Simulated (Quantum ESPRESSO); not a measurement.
# Angle-resolved view of monolayer BaBiClO2

Wanted: the bands by layer, the work function or ionisation potential, and valence spectra of monolayer BaBiClO2.

Main program and level: Quantum ESPRESSO 7.5; DFT, PBEsol, plane waves, norm-conserving PseudoDojo pseudopotentials, scalar-relativistic, in the first sound run; inputs show where later runs differ.

Most raw output is cut from this account.

## 1. The starting structure

It takes space group I4mm (No. 107, tetragonal). The conventional cell has a = 4.097 Å, b = 4.097 Å, c = 13.808 Å, α = 90.00°, β = 90.00°, γ = 90.00°. Nearest to Bi lie 4 O at 2.26 Å. Nearest to Ba lie 4 O at 2.64 Å and 4 Cl at 3.33 Å. Nearest to Cl lie 4 Ba at 3.33 Å. O has 2 Bi at 2.26 Å and 2 Ba at 2.64 Å nearest. Farther neighbours and most contacts between anions are not listed.

Structure file:

```cif
data_structure
_symmetry_space_group_name_H-M 'I4mm'
_symmetry_Int_Tables_number 107
_cell_length_a 4.0965
_cell_length_b 4.0965
_cell_length_c 13.8085
_cell_angle_alpha 90.000
_cell_angle_beta 90.000
_cell_angle_gamma 90.000
_cell_volume 231.73
loop_
_atom_site_label
_atom_site_type_symbol
_atom_site_symmetry_multiplicity
_atom_site_Wyckoff_symbol
_atom_site_fract_x
_atom_site_fract_y
_atom_site_fract_z
_atom_site_occupancy
Bi1 Bi 2 a 0.00000 0.00000 0.17299 1
Ba1 Ba 2 a 0.50000 0.50000 0.36235 1
Cl1 Cl 2 a 0.00000 0.00000 0.48117 1
O1 O 4 b 0.50000 0.00000 0.24175 1
```

## 2. The crystal that the slab is cut from

The crystal itself, as given and without relaxation, is the reference for what the surface changes.

Input file scf.in:

```
&control
  calculation = 'scf'
  prefix = 'pes'
  outdir = './tmp'
  pseudo_dir = './pp'
  tprnfor = .true.
  tstress = .true.
/
&system
  ibrav = 0
  nat = 5
  ntyp = 4
  ecutwfc = 84.0
  ecutrho = 336.0
  occupations = 'smearing'
  nbnd = 26
  smearing = 'fd'
  degauss = 0.00147
/
&electrons
  conv_thr = 5e-09
  mixing_beta = 0.5
  electron_maxstep = 120
/
ATOMIC_SPECIES
Bi 208.9804 Bi.upf
Ba 137.3270 Ba.upf
Cl 35.4500 Cl.upf
O 15.9990 O.upf
CELL_PARAMETERS angstrom
 -2.048262000 2.048262000 6.904244000
 2.048262000 -2.048262000 6.904244000
 2.048262000 2.048262000 -6.904244000
ATOMIC_POSITIONS crystal
Bi 0.172994000 0.172994000 0.000000000
Ba 0.862346000 0.862346000 0.000000000
Cl 0.481167000 0.481167000 0.000000000
O 0.241746000 0.741746000 0.500000000
O 0.741746000 0.241746000 0.500000000
K_POINTS automatic
8 8 8 0 0 0
```

Command:

```console
OMP_NUM_THREADS=1 mpirun -n 8 pw.x -nk 8 -in scf.in > scf.out
```

The job ended after 2.6 min (8 MPI ranks of Arm Neoverse V1, shared host; 21 min of CPU time).

This step gave:

| Item | Value |
| --- | --- |
| free energy | -4341.3517 eV |
| Fermi energy | 7.136 eV |
| pressure | -3.402 GPa |
| gap on the k-mesh | 1.499 eV |

At this lattice the functional leaves a pressure of -3.4 GPa, which narrows the bands against the functional's own equilibrium.

The run ends at a pressure of -3.40 GPa, with forces up to 0.38 eV/Å.

## 3. Relaxing the atoms

System of this step: BaBiClO2. The cell holds 5 atoms: 1 Cl, 1 Ba, 2 O and 1 Bi. Cell: a = 4.097 Å, b = 4.097 Å, c = 19.255 Å, α = 90.0°, β = 90.0°, γ = 90.0°. It derives from BaBiClO2. How the cell was made: sheets cut from a layered crystal; 1 sheet. Regions: L1, 1 atom (1 Cl); L2, 1 atom (1 Ba); L3, 2 atoms (2 O); rest, 1 atom (1 Bi). Vacuum lies along c.

Levels and vacuum steps follow bond lengths, so the atoms are relaxed first. A dipole correction cancels the field between unlike faces. A dispersion term is on.

Input file relax.in:

```
&control
  calculation = 'relax'
  prefix = 'pes'
  outdir = './tmp'
  pseudo_dir = './pp'
  tprnfor = .true.
  nstep = 45
  forc_conv_thr = 0.00117
  tefield = .true.
  dipfield = .true.
/
&system
  ibrav = 0
  nat = 5
  ntyp = 4
  ecutwfc = 84.0
  ecutrho = 336.0
  occupations = 'smearing'
  nbnd = 30
  smearing = 'fd'
  degauss = 0.00147
  vdw_corr = 'dft-d3'
  dftd3_version = 4
  edir = 3
  emaxpos = 0.98
  eopreg = 0.04
  eamp = 0.0
/
&electrons
  conv_thr = 5e-09
  mixing_beta = 0.3
  electron_maxstep = 120
  mixing_mode = 'local-TF'
/
&ions
/
ATOMIC_SPECIES
Cl 35.4500 Cl.upf
Ba 137.3270 Ba.upf
O 15.9990 O.upf
Bi 208.9804 Bi.upf
CELL_PARAMETERS angstrom
 4.096524000 0.000000000 0.000000000
 0.000000000 4.096524000 0.000000000
 0.000000000 0.000000000 19.255403172
ATOMIC_POSITIONS crystal
Cl 0.000000000 0.000000000 0.610498937
Ba 0.500000000 0.500000000 0.525289693
O 0.500000000 0.000000000 0.438804687
O 0.000000000 0.500000000 0.438804687
Bi 0.000000000 0.000000000 0.389501063
K_POINTS automatic
6 6 1 0 0 0
```

Command:

```console
OMP_NUM_THREADS=1 mpirun -n 8 pw.x -nk 4 -in relax.in > relax.out
```

It took 13 min on 8 MPI ranks.

Step by step:

```tsv
step	energy less that of the first step (eV)	largest force (eV/Å)
1	0.0000	1.4525
2	-0.1121	0.9849
3	-0.1879	0.8217
4	-0.2324	0.6192
5	-0.2525	0.4909
6	-0.2746	0.4719
7	-0.3048	0.4931
8	-0.3344	0.4681
9	-0.3423	0.3159
10	-0.3471	0.2155
11	-0.3492	0.1166
12	-0.3497	0.0339
13	-0.3498	0.0069
```

The atoms that moved most (Å):

```tsv
atom	dx	dy	dz	length
Cl1	0.000	0.000	-0.375	0.375
Bi5	0.000	0.000	0.170	0.170
Ba2	0.000	0.000	0.099	0.099
O4	0.000	0.000	0.053	0.053
O3	0.000	0.000	0.053	0.053
```

Final coordinates:

```xyz
5
Lattice="4.0965 0.0000 0.0000 0.0000 4.0965 0.0000 0.0000 0.0000 19.2554" Properties=species:S:1:pos:R:3
Cl    0.0000    0.0000   11.3808
Ba    2.0483    2.0483   10.2135
O     2.0483    0.0000    8.5023
O     0.0000    2.0483    8.5023
Bi    0.0000    0.0000    7.6700
```

Numbers from this step:

```
free energy       : -4341.7829 eV
Fermi energy      : -0.5702 eV
gap on the k-mesh : 1.202 eV
```

The relaxation ends 70 meV an atom lower, with a largest force of 0.0069 eV/Å.

## 4. Self-consistent run

The self-consistent run comes first.

Input file scf.in:

```
&control
  calculation = 'scf'
  prefix = 'pes'
  outdir = './tmp'
  pseudo_dir = './pp'
  tprnfor = .true.
  tefield = .true.
  dipfield = .true.
/
&system
  ibrav = 0
  nat = 5
  ntyp = 4
  ecutwfc = 84.0
  ecutrho = 336.0
  occupations = 'smearing'
  nbnd = 30
  smearing = 'fd'
  degauss = 0.00147
  edir = 3
  emaxpos = 0.98
  eopreg = 0.04
  eamp = 0.0
/
&electrons
  conv_thr = 5e-09
  mixing_beta = 0.3
  electron_maxstep = 120
  mixing_mode = 'local-TF'
/
ATOMIC_SPECIES
Cl 35.4500 Cl.upf
Ba 137.3270 Ba.upf
O 15.9990 O.upf
Bi 208.9804 Bi.upf
CELL_PARAMETERS angstrom
 4.096523760 0.000000000 0.000000000
 0.000000000 4.096523760 0.000000000
 0.000000000 0.000000000 19.255402680
ATOMIC_POSITIONS crystal
Cl -0.000000010 -0.000000020 0.591042410
Ba 0.500000000 0.500000000 0.530421640
O 0.500000000 0.000000010 0.441551590
O 0.000000010 0.500000010 0.441551600
Bi 0.000000000 0.000000000 0.398331830
K_POINTS automatic
6 6 1 0 0 0
```

Command:

```console
OMP_NUM_THREADS=1 mpirun -n 8 pw.x -nk 4 -in scf.in > scf.out
```

It took 1.8 min on 8 MPI ranks; 15 min of CPU time.

Numbers from this step:

```yaml
free_energy: -4341.0919 eV
fermi_energy: -0.6825 eV
```

## 5. Planar potential and vacuum level

pp.x writes the bare plus Hartree potential and average.x takes its planar mean, whose flat part in the vacuum is the vacuum level.

Input file pp.in:

```
&inputpp
  prefix = 'pes'
  outdir = './tmp'
  filplot = 'v.dat'
  plot_num = 11
/
```

Input file average.in:

```
1
v.dat
1.0
400
3
3.779
```

Command:

```console
OMP_NUM_THREADS=1 pp.x -in pp.in > pp.out
OMP_NUM_THREADS=1 average.x < average.in > average.out
```

Run time: 2.1 s. Hardware: 1 MPI rank.

This step gave:

- ionisation potential, upper face: 6.494 eV
- upper vacuum level less the lowest empty level (Kohn–Sham affinity): 5.292 eV
- ionisation potential, lower face: 4.049 eV

From the valence-band maximum. Table of planar mean, electrostatic potential by z:

z (Å), planar mean, electrostatic potential (eV) and a bar from the least value:
```
      0.0        5.3 ############################
      0.5        4.0 #########################
      1.0        4.0 #########################
      1.5        4.0 #########################
      2.0        4.0 #########################
      2.5        4.0 #########################
      3.0        4.0 #########################
      3.5        4.0 #########################
      4.0        4.0 #########################
      4.5        4.0 #########################
      5.0        4.0 #########################
      5.5        3.9 #########################
      6.0        3.6 #########################
      6.5        2.5 #######################
      7.0       -1.5 ###############
      7.5       -6.9 #####
      8.0       -7.2 #####
      8.5       -7.0 #####
      9.0        0.6 ###################
      9.5       -1.4 ###############
     10.0       -9.7 
     10.5       -9.6 
     11.0       -6.1 #######
     11.5       -5.2 ########
     12.0        2.6 #######################
     12.5        5.7 #############################
     13.0        6.3 ##############################
     13.5        6.5 ##############################
     14.0        6.5 ##############################
     14.5        6.5 ##############################
     15.0        6.5 ##############################
     15.5        6.5 ##############################
     16.0        6.5 ##############################
     16.5        6.5 ##############################
     17.0        6.5 ##############################
     17.5        6.5 ##############################
     18.0        6.5 ##############################
     18.5        6.5 ##############################
     19.0        6.1 #############################
```

## 6. Projected DOS and spectra

projwfc.x splits the states by atom and shell, which the spectra need, since each shell has its own cross section.

Input file projwfc.in:

```
&projwfc
  prefix = 'pes'
  outdir = './tmp'
  filpdos = 'pes'
  ngauss = 0
  degauss = 0.00882
  DeltaE = 0.05
  Emin = -30.68
  Emax = 11.32
/
```

Command:

```console
OMP_NUM_THREADS=1 mpirun -n 8 projwfc.x -in projwfc.in > projwfc.out
```

Run time: 1.3 s. Hardware: 8 MPI ranks; 9.6 s of CPU time.

Numbers from this step:

```
zero of energy                                 : valence-band maximum
gap from the DOS mesh                          : 1.202 eV
share of occupied states in no projected shell : 0.0088 of the occupied states in the window
```

The DOS has structure finer than the step of the table below, so its rows give means over 1 eV, whole bins alone (the curve runs from -25.3 to 6.12 eV). Peaks (eV: height): total -24.9: 8.46, -22.0: 30.8, -10.1: 15.2, -1.6: 9.88; O 2p -4.0: 2.3, -3.0: 1.71, -1.2: 5.23, -0.3: 4.75; Cl 3p -1.6: 6.84; Ba 5p -10.1: 13.1; Bi 6s -10.1: 0.828, -9.0: 1.18, -8.6: 0.615, -7.9: 0.558.

* holds the states left over by the projection beside any projected weight of its own. Table of DOS by E, zero at the valence-band maximum; means over each step; 7 of 12 lines; values in states/eV/cell:

```tsv
E (eV)	total	O 2p	Cl 3p	Ba 5p	Bi 6s	Bi 6p	Ba 6p/5d*
-23	0	0	0	0	0	0	0
-22	9.98	0.0360	7.9e-5	7.0e-4	0.00104	0.00503	0
-21	0.0122	2.2e-5	0	0	0	0	0
-20	0	0	0	0	0	0	0
-19	0	0	0	0	0	0	0
-18	0.00638	2.6e-5	0	1.5e-4	0.00103	1.9e-4	0
-17	1.55	0.0140	8.7e-4	0.0350	0.176	0.107	0
-16	2.09	0.00759	6.2e-4	0.0413	0.0293	0.207	0
-15	0.358	5.6e-4	3.6e-5	0.00215	2.1e-4	0.00872	0
-14	0.796	0.00126	0.00113	0.0461	5.3e-4	0.00173	0
-13	1.20	0.00171	0.00177	0.0540	6.3e-4	0.00281	0
-12	0	0	0	0	0	0	0
-11	0.130	0.0200	0.00250	0.0611	0.0448	3.1e-4	2.9e-4
-10	6.38	0.301	0.0861	5.37	0.400	0.0155	0.00783
-9	0.945	0.175	0.00328	0.0635	0.559	0.0110	0.00233
-8	0.533	0.0684	0.00103	0.00558	0.328	0.0190	0.0273
-7	0.0164	0.00109	0	0	0.0103	0.00107	0.00104
-6	0	0	0	0	0	0	0
-5	0	0	0	0	0	0	0
-4	1.95	1.25	0.0282	0	0.0291	0.580	0.0447
-3	1.65	1.00	0.113	0	0.0340	0.406	0.0463
-2	6.32	1.92	3.64	0	0.0285	0.300	0.227
-1	5.92	3.68	1.76	0	0.0615	0.141	0.245
0	2.16	1.74	0.135	0	0.108	0.0971	0.0710
1	0.0871	0.00824	0.00108	0	0.00107	0.0667	0.00549
2	0.413	0.0441	0.00757	0	0.0107	0.301	0.0274
3	0.812	0.157	0.0113	0	0.0328	0.490	0.0728
4	2.69	0.406	0.0126	0	0.0524	1.27	0.803
5	2.19	0.241	0.00403	0	0.0265	0.653	1.19
```

Simulated valence spectra by photon energy, shown to 13 eV, since a deeper line would dwarf them at some energies; the 100 % can be that line's tail at the edge; this run's widths, added to any smearing of the DOS itself: Gaussian 0.2 eV, Lorentzian 0.05 eV plus 0.03 an eV of depth. The intensity by binding energy, zero at the valence-band maximum; values in % of the maximum within 13 eV:

```tsv
binding energy (eV)	21.2 eV	150 eV	400 eV	1486.7 eV	9251.7 eV
-1	0.497	0.528	0.480	0.249	0.174
0	11.4	10.8	6.63	1.56	1.10
1	49.9	48.1	36.2	8.85	3.18
2	68.6	68.6	66.9	18.9	5.54
3	16.7	14.9	10.9	4.15	4.53
4	19.2	15.9	10.2	4.40	5.98
5	0.629	0.710	0.735	0.569	0.540
6	0.264	0.461	0.655	0.652	0.625
7	0.221	0.584	0.985	1.04	1.13
8	1.27	2.72	4.39	4.10	6.08
9	-	6.13	10.2	10.2	13.8
10	-	31.2	77.6	95.2	95.2
11	-	2.81	6.33	7.49	7.46
12	-	1.60	2.98	2.97	2.47
```

Maxima picked by a test of local sharpness, so broad peaks and shoulders can be missing; peaks within 0.45 eV of a curve's cut are left out. Valence peaks, by row:

```tsv
photon energy (eV)	binding energy (eV)	height (% of the maximum within 13 eV)	main shell	its share (%)
21.2	3.809	22.44	O 2p	78.37
21.2	3.009	17.05	O 2p	70.92
21.2	1.609	100	Cl 3p	75.71
21.2	0.3594	50.35	O 2p	84.51
150	21.91	41.62	Bi 5d	95.82
150	16.21	22.61	O 2s	94.83
150	13.46	27.02	Cl 3s	94.1
150	10.06	32.73	Ba 5p	74.74
150	3.809	18.6	O 2p	89.5
150	3.009	15.18	O 2p	75.4
150	1.609	100	Cl 3p	77.53
150	0.4094	47.2	O 2p	85.04
400	21.91	102.4	Bi 5d	97.61
400	16.21	34.09	O 2s	92.25
400	13.46	44.36	Cl 3s	92.76
400	10.06	81.47	Ba 5p	87.95
400	3.809	12.14	O 2p	71.81
400	3.009	11.11	O 2p	53.95
400	1.609	100	Cl 3p	87.13
400	0.4094	29.99	O 2p	70.1
1487	21.91	298.4	Bi 5d	99.55
1487	16.21	18.92	O 2s	72.86
1487	13.46	32.33	Cl 3s	89.18
1487	10.06	100	Ba 5p	93.58
1487	3.759	5.261	Bi 6p	52.62
1487	3.009	4.241	Bi 6p	38.4
1487	1.659	27.28	Cl 3p	87.55
1487	0.3594	7.566	O 2p	34.47
9252	21.91	219.8	Bi 5d	99.5
9252	16.31	9.675	O 2s	42.22
9252	13.46	20.34	Cl 3s	84.49
9252	10.06	100	Ba 5p	92.13
9252	3.759	7.24	Bi 6p	81.26
9252	3.059	4.693	Bi 6p	74.43
9252	0.3594	6.6	Bi 6s	57.02
```

The intensity has structure finer than the step of the table below, so its rows give means over 2 eV, whole bins alone (the curve runs from -25.3 to 1.42 eV). Peaks (eV: height): Cl K-beta -1.7: 99.8; Cl K-beta, E along x -1.7: 105; Cl K-beta, E along y -1.7: 105; Cl K-beta, E along z -1.4: 98.4; Cl L2,3 -13.5: 99.6.

Shapes are the site's partial DOS without matrix elements, which overweights lines from ligand s bands. Intensity against emission energy less the core level's binding energy, zero at the valence-band maximum; means over each step; 7 of 9 lines; values in % of the unpolarised maximum:

```tsv
emission energy less the core level's binding energy (eV)	Cl K-beta	Cl K-beta, E along x	Cl K-beta, E along y	Cl K-beta, E along z	Cl L2,3	O K	O K, E along x
-24	0.114	0.138	0.138	0.0664	0.102	0.164	0.161
-22	0.0653	0.0688	0.0688	0.0585	0.132	0.425	0.499
-20	0.0728	0.0749	0.0749	0.0686	0.224	0.0986	0.113
-18	0.0970	0.0981	0.0981	0.0947	0.490	0.146	0.169
-16	0.136	0.137	0.137	0.134	1.78	0.281	0.366
-14	0.208	0.201	0.201	0.222	44.0	0.181	0.188
-12	0.406	0.468	0.468	0.283	9.33	0.485	0.541
-10	1.39	1.71	1.71	0.741	4.28	5.29	6.11
-8	0.709	0.743	0.743	0.643	0.531	2.52	3.08
-6	1.29	1.32	1.32	1.23	0.201	1.06	1.16
-4	6.30	6.45	6.45	6.03	0.158	24.7	28.1
-2	65.7	67.4	67.4	62.3	0.341	60.6	53.6
0	17.2	14.7	14.7	22.1	0.101	49.5	48.2
```

Shapes are the site's partial DOS without matrix elements, which overweights lines from ligand s bands. Emission peaks, by row:

```tsv
line	energy (eV)	height (%)
Cl K-beta	-1.659	100
Cl K-beta, E along x	-1.709	105
Cl K-beta, E along y	-1.709	105
Cl K-beta, E along z	-1.409	98.54
Cl L2,3	-13.46	100
Cl L2,3	-10.01	8.107
O K	-10.06	7.741
O K	-3.759	42.06
O K	-1.159	99.23
O K	-0.5094	100
O K, E along x	-10.06	8.22
O K, E along x	-9.059	6.962
O K, E along x	-3.809	50.86
O K, E along x	-0.8594	103.3
O K, E along y	-10.06	8.22
O K, E along y	-9.059	6.962
O K, E along y	-3.809	50.87
O K, E along y	-0.8594	103.3
O K, E along z	-10.11	6.793
O K, E along z	-1.359	115.1
O K, E along z	-0.4094	112.6
```

Table of broadened DOS, unweighted empty DOS by E, zero at the valence-band maximum; read off at these points:

```tsv
E (eV)	broadened DOS, unweighted empty DOS (states/eV/cell)
-0.93	0
-0.63	0
-0.33	0
-0.03	0
0.27	2.4e-5
0.57	0.00210
0.97	0.0642
1.27	0.220
1.57	0.483
1.77	0.566
1.87	0.554
2.17	0.306
2.47	0.208
2.77	0.737
3.07	1.07
3.37	1.27
3.67	2.60
3.87	3.05
4.07	2.83
4.37	1.87
4.67	1.24
4.97	2.04
5.27	3.10
5.57	3.33
```

Recipe: projected DOS times atomic cross section and asymmetry factor (unpolarised light, 54.7° from the beam), occupied states only, a Lorentzian width of 0.05 eV growing by 0.03 eV per eV of binding energy, and a resolution of 0.2 eV. Each atom is damped by exp[−depth/(λ cos θ)], θ = 30° from the normal, λ from the universal curve. Curves are cut 10 eV under the photon energy, above any shell that the free atom's threshold puts out of reach, or at the lower edge of the window: 9 eV at 21.2 eV, 25.3 eV at 150 eV, 25.3 eV at 400 eV, 25.3 eV at 1486.7 eV and 25.3 eV at 9251.7 eV. A star in tables and legends marks shells that hold the states left over by the projection (0.9 % of the filled ones), a stand-in for orbitals that the files don't project on. Matrix elements of the solid and inelastic losses aren't modelled, nor non-dipole terms, which matter above 3 keV.

How the area divides among the shells (%):

```tsv
shell	21.2 eV	150 eV	400 eV	1486.7 eV	9251.7 eV
Cl 3s	0.0	7.1	8.2	4.7	3.5
Cl 3p	42.5	24.3	19.4	4.3	0.6
Ba 5s	0.0	2.5	4.1	3.8	8.3
Ba 5p	0.0	6.4	13.4	14.3	17.8
O 2s	0.0	15.3	16.0	5.7	2.2
O 2p	52.7	28.7	10.7	1.1	0.1
Bi 5d	0.0	14.6	26.1	63.2	59.0
Bi 6s	0.7	0.5	1.2	1.6	5.2
Bi 6p	4.0	0.4	0.7	1.1	3.0
```

(Continued in part 2 of 3.)

[Logs are printed without paths, hosts, clocks, repeated set-up lines and the standing remarks that a program may print on its own settings, such as how far it seeks lower states.]

[Hosts, paths, dates, database ids (printed as entryN), source tags and the programs' standing remarks are cut or masked in the printed files.]

[Maps of the electrostatic potential energy from the unnamed code leave out the sawtooth potential of an applied field or a dipole correction, so their vacuum need not be flat; work functions include it.]
